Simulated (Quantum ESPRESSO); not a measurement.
# Magnetic pressure and volume shift between ferromagnetic and antiparallel MnS

How strongly does the magnetic order of rocksalt MnS push on its volume? The answer tells how much a crystal would swell if its moments were forced parallel, and how pressure changes the balance between the two orders. Experiments find MnS antiferromagnetic, so the ferromagnetic state is a computed comparison state.

The energies below are computed per atom. The antiparallel state N has $q=(0,\tfrac12,\tfrac12)$, F is the ferromagnetic state, and $x$ is the volume divided by that of the reference cell. The starting structure of one or more of the runs came from the Crystallography Open Database. Subscripts 1, 2, 3 denote the three volumes in rising order.

| quantity | symbol | value | unit | origin |
| --- | --- | --- | --- | --- |
| step of x | $h$ | 0.04 | – | set in the calculation |
| middle value of x | $x_2$ | 1.04 | – | set in the calculation |
| volume per atom at x = 1 | $v$ | 17.82 | Å³ | from the cell |

Constants: 160.22 GPa per eV/Å³.

Energies per atom (common zero) and largest site moment against the scale factor x of the volume (computed: Quantum ESPRESSO, PBE+U (U − J: Mn 4 eV), smearing 0.05 eV, collinear, positions scaled with the cell):

| x | E antiparallel (meV) | E ferromagnetic (meV) | moment, ferromagnetic (μB) |
| --- | --- | --- | --- |
| 1.000 | 8.207 | 18.36 | 4.514 |
| 1.040 | 0 | 7.714 | 4.545 |
| 1.080 | 5.063 | 10.91 | 4.574 |

## A student's solution

The energy difference is $\Delta E=E_F-E_N$. Its slope is

$$\Delta E'=\frac{(10.91-5.063)-(18.36-8.207)}{2\times0.04000}=\frac{-4.306}{0.08000}=-53.82\ \text{meV}.$$

Dividing by the volume per atom gives the magnetic pressure:

$$P_{mag}=-\frac{\Delta E'}{v}=\frac{53.82\times10^{-3}}{17.82}\times160.22=0.484\ \text{GPa}.$$

The curvature of the antiparallel curve is

$$C_N=\frac{5.063-2\times0+8.207}{0.04000}=331.8\ \text{meV}.$$

The minimum therefore shifts by

$$\delta_1=-\frac{\Delta E'}{C_N}=\frac{53.82}{331.8}\times100=16.2\ \%.$$

The ferromagnetic crystal is larger by about a sixth.

*The tutor's comments follow.*

## Stiffness: where the solution fails

The slope and the pressure are right. The curvature is not: a second difference must be divided by $h^2$, and here it was divided by $h$. Since $x$ has no unit, a check of units can't reveal this.

The table can. A shift of 16 % would put the ferromagnetic minimum near $x=1.2$, yet the ferromagnetic energy already rises between 1.04 and 1.08. The stiffness gives a second warning. $C_N/v$ is roughly the bulk modulus, and the student's value makes it about 3 GPa, which suits a soft alkali metal but not a rocksalt sulfide.

## Exchange striction

Take classical moments with directions $\mathbf e_i$ and a non-magnetic energy $E_0(x)$ common to both states:

$$E=E_0(x)-\sum_{\text{bonds}}J_{ij}\,\mathbf e_i\cdot\mathbf e_j .$$

This assumes that the moments keep their length and that $J$ is the same in both orders. A bond parallel in both states cancels from the difference. A bond antiparallel in N contributes $-J$ in F and $+J$ in N. With $n_s$ such bonds per atom in shell $s$,

$$\Delta E(x)=-2\sum_s n_sJ_s(d_s),\qquad d_s\propto x^{1/3},$$

$$\Delta E'=-2\sum_s n_s\frac{dJ_s}{dd_s}\frac{d_s}{3x}.$$

The force exists because $J$ depends on distance.

In the basis of the primitive reciprocal vectors, this $q$ means that successive (100) layers of Mn alternate. Of the 12 nearest Mn neighbours 8 are antiparallel, which makes 4 bonds per Mn and 2 per atom. All 6 second neighbours are parallel, so the straight Mn–S–Mn exchange drops out of $\Delta E$. In the order observed in MnS those second neighbours are antiparallel, so the present result can't be carried over to it.

The moment does not cause the fall of $\Delta E$. In the ferromagnetic state its square grows with volume:

$$\frac{d\ln m^2}{dx}=\frac{2\ln(4.574/4.514)}{2\times0.04000}=0.330 .$$

The logarithmic slope of $\Delta E$ is about $-7$. The exchange weakens with distance far faster than the moments grow.

## From force to pressure

With $V=vx$, $dV=v\,dx$, and the magnetic part of the pressure is

$$P_{mag}=-\frac{d\Delta E}{dV}=-\frac{\Delta E'}{v}.$$

This is the student's formula. Its positive sign means that parallel moments push the crystal outward. Conversely, compression raises $\Delta E$ and favours the antiparallel state.

## The displaced minimum

Expand either energy about $x_2$:

$$E(x_2\pm h)=E_2\pm hE'+\tfrac12h^2E''\pm\tfrac16h^3E'''+\dots$$

Adding the two expansions and subtracting $2E_2$ leaves $h^2E''$, up to fourth order. Hence

$$C_N=\frac{E_{N3}-2E_{N2}+E_{N1}}{h^2}=\frac{5.063-2\times0+8.207}{0.04000^2}=8294\ \text{meV}.$$

This corresponds to a modulus of roughly 75 GPa, reasonable for such a solid. Subtracting the expansions gives the slope at $x_2$, and the parabola has its minimum where $C_N(x_N-x_2)$ cancels that slope:

$$x_N=1.040-\frac{5.063-8.207}{2\times0.04000\times8294}=1.04474 .$$

Near it, $E_N=\tfrac12C_N(x-x_N)^2$ plus a constant. If $\Delta E$ is taken as linear, the minimum of $E_F$ obeys $C_N(x-x_N)+\Delta E'=0$, so

$$\delta_1=-\frac{\Delta E'}{C_N}=\frac{53.82}{8294}\times100=0.649\ \%.$$

If the curvature of $\Delta E$ is kept, the condition becomes

$$C_N(x-x_N)+\Delta E'+\Delta E''(x-x_2)=0,$$

$$x_F-x_N=-\frac{\Delta E'+\Delta E''(x_N-x_2)}{C_F},\qquad C_F=C_N+\Delta E''.$$

The stiffness changes to $C_F$, and the slope has to be taken at $x_N$. Both corrections are contained in the minimum of the ferromagnetic parabola:

$$C_F=\frac{10.91-2\times7.714+18.36}{0.04000^2}=8651\ \text{meV},$$

$$x_F-x_2=-\frac{10.91-18.36}{2\times0.04000\times8651}=0.01076,$$

$$\delta_2=(1.040+0.01076-1.04474)\times100=0.602\ \%.$$

Both shifts are percentages of the volume at $x=1$.

## Anharmonicity and the comparison

| quantity | estimate | reference | unit | estimate less reference |
| --- | --- | --- | --- | --- |
| shift of the minimum, linear response of the other state's lattice | 0.649 | 0.628 (a) | % | +0.021 (+3.3 %) |
| shift of the minimum, ferromagnetic parabola | 0.602 | 0.628 (a) | % | −0.026 (−4.1 %) |

(a) Full calculation: Quantum ESPRESSO, PBE+U (U − J: Mn 4 eV), smearing 0.05 eV, minima of cubic fits to all 5 computed points of both curves.

Going from this layered antiparallel order to parallel moments thus expands MnS by about 0.6 %, not by a sixth. The reference uses the same kind of energies, with cubic fits through five points. It tests the parabolas, not PBE+U.

The parabolic value $\delta_2$ is low by 0.026 percentage points. A cubic term explains the sign and the size. With $u=x-x_2$, the true minimum obeys $E'+Cu+\tfrac12E'''u^2=0$, while the three-point slope is $E'+\tfrac16h^2E'''$. The parabola therefore misplaces a minimum by

$$u_{\text{parabola}}-u=\frac{E'''}{C}\left(\frac{u^2}{2}-\frac{h^2}{6}\right).$$

In the full calculation $E'''/C$ is nearly the same in both states, roughly $-6$, so the $h^2$ term almost cancels from the shift. The negative sign means that the crystal softens on expansion. The cubic fits put the minima at roughly $u\approx0.003$ and $0.009$, which gives an error of about $-0.02$ percentage points.

The linear estimate $\delta_1$ misses by slightly less, but through cancellation. Neglecting $\Delta E''$ raises it by 0.047 percentage points above $\delta_2$, and the neglected anharmonicity offsets about half of that.

The calculation also holds the cell cubic, although the layered antiparallel order favours a tetragonal distortion. In a cubic lattice such a distortion doesn't couple to volume at second order, so its effect on this shift should be small.

## What limits the accuracy

The limiting input is $\Delta E'$, a small difference between two energy curves. Both $P_{mag}$ and $\delta_1$ are proportional to it, while $\delta_1$ varies as $1/C_N$. An error of 0.1 meV in one outer energy changes $\Delta E'$ by about 2 %. The choice of $U$ may matter more: if it made the exchange energies wrong by 20 % at every volume, the pressure and $\delta_1$ would be wrong by about 20 % as well.

Measured cost of this study's runs, whether or not they are used above (Quantum ESPRESSO's pw.x, SCF, MnS, cutoff 544.2 eV), all on 2 MPI ranks of Intel Xeon 6975P-C (Granite Rapids), shared host:

| level | atoms | k-mesh | runs | wall time |
| --- | --- | --- | --- | --- |
| PBE+U, spin-polarised | 2 | 8×8×8 | 5 | 8.3 to 9.3 s each |
| PBE+U, spin-polarised | 4 | 8×4×8 | 5 | 54 to 60 s each |
| PBE+U | 2 | 8×8×8 | 5 | 5.7 to 6.7 s each |

[This study's Quantum ESPRESSO runs used version 7.5.]
